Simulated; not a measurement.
## GaN: convergence and level of theory in optics

Settings are changed, step by step, from a base run on GaN. The cell comes from an older database entry, whose edges can differ from later determinations, mostly by under a per cent.

Calculated with an electronic-structure code; DFT, PBE, plane-wave PAW, default files, scalar-relativistic, independent-particle optical response without local fields.

Most raw output is cut from this account.

The database entry behind the starting cell differs from later determinations by our own check (about 0.3 % short, ideal inner coordinate), so it need not match the best structure at ambient conditions.

## (1) The starting structure

It takes space group P6_3mc (No. 186, hexagonal). Conventional cell: a = 3.180 Å, b = 3.180 Å, c = 5.166 Å, α = 90.00°, β = 90.00°, γ = 120.00°. Nearest to Ga lie 4 N at 1.94 to 1.95 Å. Nearest to N lie 4 Ga at 1.94 to 1.95 Å. Farther neighbours and most contacts between anions are not listed.

Coordinates:

```
Ga N
1.0
     3.18000    0.00000    0.00000
    -1.59000    2.75396    0.00000
     0.00000    0.00000    5.16600
Ga N
2 2
Direct
  0.66667 0.33333 0.50000
  0.33333 0.66667 0.00000
  0.66667 0.33333 0.87500
  0.33333 0.66667 0.37500
```

## (2) Spectrum

With the density converged, the vertical transitions are summed over the zone.

File input.yaml:

```yaml
crystal:
  lattice:
    - [3.18, 0.0, 0.0]
    - [-1.59, 2.753960784, 0.0]
    - [0.0, 0.0, 5.166]
  atoms:
    - { symbol: Ga, position: [0.6666666667, 0.3333333333, 0.5] }
    - { symbol: Ga, position: [0.3333333333, 0.6666666667, 0.0] }
    - { symbol: "N", position: [0.6666666667, 0.3333333333, 0.875] }
    - { symbol: "N", position: [0.3333333333, 0.6666666667, 0.375] }
kpoints:
  mp_grid: { grid: [8, 8, 5] }
scf:
  occupations: { method: fixed }
hamiltonian:
  xc: pbe
  pseudopotentials: { kind: paw }
output:
  optics:
    e_range: [0, 20]
    de: 0.05
    sigma: 0.1
    nscf_kmesh: { grid: [12, 12, 6] }
    bands: { spectra_wanted_up_to: 20 }
```

Launch:

```
$ dft run input.yaml --threads 4 --pin off --max-ram 8192MiB --backend cpu --events-out ev --progress --plain --runs-dir out
```

The job ended after 35 s (4 threads of Arm Neoverse V2, shared host; peak memory 0.97 GiB).

This step gave:

```
electronic dielectric constant ε∞, mean over x, y and z (by symmetry where fewer were run)                                                          : 5.919
absorption onset, first axis (α over 10⁴ cm⁻¹, or the direct gap if that lies higher)                                                               : 1.985 eV
main peak of Im epsilon, first axis                                                                                                                 : 7.874 eV
photocurrent from vertical transitions in a film 500 nm thick on a perfect mirror (two passes), AM1.5G, no front reflection, all carriers collected : 14.52 mA/cm²
least direct gap on the mesh                                                                                                                        : 1.964 eV
bands summed                                                                                                                                        : 44
spectra valid up to                                                                                                                                 : 32.26 eV
program's estimate of the k-sum error in Im epsilon                                                                                                 : 0.04 %
electrons in the f-sum                                                                                                                              : 16.00
```

The Im ε has structure finer than the step of the table below, so its rows give means over 0.5 eV, whole bins alone (the curve runs from 0 to 20 eV). Peaks (eV: height): E ∥ x or y 6.60: 8.33, 7.85: 9.03, 9.05: 7.44, 11.00: 7.56; E ∥ z 5.85: 9.70, 7.85: 8.80, 9.75: 6.80, 10.75: 11.1, 11.50: 9.20.

Table of Im ε by photon energy; means over each step:

```
photon energy (eV)  E ∥ x or y  E ∥ z
               1.5      1.6e-5      0
               2.0       0.358  0.278
               2.5        1.07   1.10
               3.0        1.28   1.40
               3.5        1.40   1.57
               4.0        1.52   1.73
               4.5        1.71   1.95
               5.0        2.20   2.33
               5.5        4.81   4.22
               6.0        6.02   9.14
               6.5        7.35   7.81
               7.0        6.63   7.11
               7.5        6.59   7.11
               8.0        8.60   7.43
               8.5        5.65   4.05
               9.0        6.71   3.85
               9.5        6.32   5.57
              10.0        4.97   4.77
              10.5        4.60   6.46
              11.0        6.97   8.57
              11.5        6.84   8.40
              12.0        5.08   4.40
              12.5        3.38   2.57
              13.0        2.26   1.93
              13.5        1.97   1.76
              14.0        1.86   1.65
              14.5        1.52   1.60
              15.0        1.21   1.58
              15.5        1.04   1.21
              16.0       0.840  0.937
              16.5       0.750  0.721
              17.0       0.907  0.680
              17.5       0.701  0.565
              18.0       0.714  0.657
              18.5       0.686  0.630
              19.0       0.638  0.595
              19.5       0.548  0.581
```

## (3) Spin-orbit coupling

Does spin-orbit coupling matter here? It needs spinor wave functions, so it costs several times more.

This step: DFT, PBE, plane-wave PAW, default files, with spin-orbit coupling, independent-particle optical response without local fields.

Edit input.yaml of step 2 so:

```diff
@@ -16,3 +16,6 @@
   xc: pbe
-  pseudopotentials: { kind: paw }
+  pseudopotentials: { kind: paw_fr }
+magnetization:
+  noncollinear: true
+  spin_orbit: true
 output:
```

Elapsed: 4.3 min, on 4 threads; peak memory 2.5 GiB; 17 min of CPU time.

Numbers from this step:

- main peak of Im epsilon, first axis: 7.876 eV
- photocurrent from vertical transitions in a film 500 nm thick on a perfect mirror (two passes), AM1.5G, no front reflection, all carriers collected: 14.56 mA/cm²
- least direct gap on the mesh: 1.961 eV
- bands summed: 86
- spectra valid up to: 30.84 eV
- electrons in the f-sum: 15.82

The Im ε, E ∥ x or y has structure finer than the step of the table below, so its rows give means over 0.5 eV, whole bins alone (the curve runs from 0 to 20 eV). Peaks (eV: height): base run 6.60: 8.33, 7.85: 9.03, 9.05: 7.44, 11.00: 7.56; spin-orbit coupling 6.60: 8.33, 7.90: 9.02, 9.05: 7.42, 11.30: 7.24.

The runs together, line E ∥ x or y. Table of Im ε, E ∥ x or y by photon energy; means over each step:

```csv
photon energy (eV),base run,spin-orbit coupling
1.5,1.6e-5,1.6e-5
2.0,0.358,0.358
2.5,1.07,1.07
3.0,1.28,1.28
3.5,1.40,1.40
4.0,1.52,1.52
4.5,1.71,1.71
5.0,2.20,2.20
5.5,4.81,4.80
6.0,6.02,6.02
6.5,7.35,7.36
7.0,6.63,6.62
7.5,6.59,6.59
8.0,8.60,8.59
8.5,5.65,5.66
9.0,6.71,6.72
9.5,6.32,6.32
10.0,4.97,4.97
10.5,4.60,4.63
11.0,6.97,6.92
11.5,6.84,6.81
12.0,5.08,5.09
12.5,3.38,3.38
13.0,2.26,2.27
13.5,1.97,1.97
14.0,1.86,1.86
14.5,1.52,1.52
15.0,1.21,1.21
15.5,1.04,1.04
16.0,0.840,0.841
16.5,0.750,0.753
17.0,0.907,0.909
17.5,0.701,0.716
18.0,0.714,0.697
18.5,0.686,0.686
19.0,0.638,0.632
19.5,0.548,0.551
```

ε∞ stays at 5.92, the least direct gap stays at 1.96 eV, the onset hardly moves (1.985 to 1.985 eV) and the main peak hardly moves (7.874 to 7.876 eV), at 7.4 times the base run's time.

## (4) Static response with local fields, r2SCAN

A static field by perturbation theory: the induced potential is included, and the Born charges come with it.

This step: DFT, r2SCAN, plane-wave PAW, default files, scalar-relativistic, static field response by perturbation theory with local fields.

input.yaml, the sections that differ from step 3:

```yaml
hamiltonian:
  xc: r2scan
  pseudopotentials: { kind: paw }
dielectric: {}
# crystal, kpoints, scf: as in step 3
# magnetization: removed
# output: removed
```

It took 55 s on 4 threads; peak memory 0.99 GiB; 3.6 min of CPU time.

Read-outs, printed or worked out from the files:

* electronic dielectric constant ε∞, mean over x, y and z (by symmetry where fewer were run): 5.400

ε∞ with local fields:

```
5.36 0.00 0.00
0.00 5.36 0.00
0.00 0.00 5.48
```

Diagonal elements. Born, by row:

```
atom  Z*xx (e)  Z*yy (e)  Z*zz (e)
 Ga1      2.63      2.63     2.755
 Ga2      2.63      2.63     2.755
  N3     -2.63     -2.63    -2.755
  N4     -2.63     -2.63    -2.755
```

The principal values of the ε∞ with local fields are 5.36, 5.36 and 5.48.

## (5) Norm-conserving files

Against step 2, at the same geometry, the potentials and the cutoff change.

Another family of potentials for the same physics.

This step: DFT, PBE, plane waves, norm-conserving files, scalar-relativistic, independent-particle optical response without local fields.

Edit input.yaml of step 4 so:

```diff
@@ -15,4 +15,10 @@
 hamiltonian:
-  xc: r2scan
-  pseudopotentials: { kind: paw }
-dielectric: {}
+  xc: pbe
+  pseudopotentials: { kind: nc }
+output:
+  optics:
+    e_range: [0, 20]
+    de: 0.05
+    sigma: 0.1
+    nscf_kmesh: { grid: [12, 12, 6] }
+    bands: { spectra_wanted_up_to: 20 }
```

The cutoff isn't typed and follows the default for these files.

It took 53 s on 4 threads; peak memory 1.3 GiB.

Read-outs, printed or worked out from the files:

* electronic dielectric constant ε∞, mean over x, y and z (by symmetry where fewer were run): 5.998
* absorption onset, first axis (α over 10⁴ cm⁻¹, or the direct gap if that lies higher): 2.008 eV
* main peak of Im epsilon, first axis: 7.872 eV
* photocurrent from vertical transitions in a film 500 nm thick on a perfect mirror (two passes), AM1.5G, no front reflection, all carriers collected: 14.05 mA/cm²
* least direct gap on the mesh: 1.986 eV
* bands summed: 44
* spectra valid up to: 32.26 eV
* electrons in the f-sum: 17.50

The Im ε, E ∥ x or y has structure finer than the step of the table below, so its rows give means over 0.5 eV, whole bins alone (the curve runs from 0 to 20 eV). Peaks (eV: height): base run 6.60: 8.33, 7.85: 9.03, 9.05: 7.44, 11.00: 7.56; norm-conserving files 6.60: 8.33, 7.85: 9.03, 9.05: 7.44, 11.00: 7.66.

The runs together, line E ∥ x or y. Table of Im ε, E ∥ x or y by photon energy; means over each step:

```csv
photon energy (eV),base run,norm-conserving files
1.5,1.6e-5,0
2.0,0.358,0.318
2.5,1.07,1.04
3.0,1.28,1.27
3.5,1.40,1.39
4.0,1.52,1.51
4.5,1.71,1.70
5.0,2.20,2.17
5.5,4.81,4.73
6.0,6.02,6.00
6.5,7.35,7.32
7.0,6.63,6.65
7.5,6.59,6.58
8.0,8.60,8.59
8.5,5.65,5.65
9.0,6.71,6.71
9.5,6.32,6.33
10.0,4.97,4.98
10.5,4.60,4.61
11.0,6.97,7.06
11.5,6.84,6.95
12.0,5.08,5.17
12.5,3.38,3.44
13.0,2.26,2.31
13.5,1.97,2.01
14.0,1.86,1.90
14.5,1.52,1.55
15.0,1.21,1.23
15.5,1.04,1.06
16.0,0.840,0.853
16.5,0.750,0.755
17.0,0.907,0.907
17.5,0.701,0.701
18.0,0.714,0.755
18.5,0.686,0.751
19.0,0.638,0.709
19.5,0.548,0.602
```

ε∞ goes from 5.92 to 6.00, the least direct gap goes from 1.96 to 1.99 eV, the onset goes from 1.98 to 2.01 eV and the main peak stays at 7.87 eV, at 1.5 times the base run's time.

## (6) Cost and result

Missteps, static runs and runs along another axis are left out of this table.

Times are for 4 threads of Arm Neoverse V2, shared host. Results by setting:

| no. | run | electronic dielectric constant ε∞, mean over x, y and z (by symmetry where fewer were run) | least direct gap on the mesh (eV) | absorption onset, first axis (α over 10⁴ cm⁻¹, or the direct gap if that lies higher) (eV) | main peak of Im epsilon, first axis (eV) | time | memory (GiB) |
| --- | --- | --- | --- | --- | --- | --- | --- |
| 1 | spectrum | 5.919 | 1.964 | 1.985 | 7.874 | 35 s | 0.97 |
| 2 | spin-orbit coupling | 5.919 | 1.961 | 1.985 | 7.876 | 4.3 min | 2.5 |
| 3 | norm-conserving files | 5.998 | 1.986 | 2.008 | 7.872 | 53 s | 1.3 |

## (7) What came out

```json
{
 "electronic dielectric constant ε∞, mean over x, y and z (by symmetry where fewer were run) (independent particles)": "5.92",
 "absorption onset, first axis (α over 10⁴ cm⁻¹, or the direct gap if that lies higher)": "1.98 eV",
 "main peak of Im epsilon, first axis": "7.87 eV",
 "photocurrent from vertical transitions in a film 500 nm thick on a perfect mirror (two passes), AM1.5G, no front reflection, all carriers collected": "14.5 mA/cm²",
 "electronic dielectric constant ε∞, mean over x, y and z (by symmetry where fewer were run) (static response with local fields, r2SCAN)": "5.40"
}
```

ε∞ moves most in “norm-conserving files” (+1 %). It changes by under 1 % in “spin-orbit coupling”. The absorption coefficient passes 10⁴ cm⁻¹ at 1.98 eV, inside the visible range. In the base spectrum excitons and phonon-assisted transitions are missing, and so are local fields; PBE gaps are as a rule too small, which pulls the onset down and ε∞ up. In the base run ε includes the program's bounded estimate of what the bands above those summed add.

[Logs are printed without paths, hosts, clocks, repeated set-up lines and the standing remarks that a program may print on its own settings, such as how far it seeks lower states.]

[Hosts, paths, dates, database ids (printed as entryN), source tags and the programs' standing remarks are cut or masked in the printed files.]
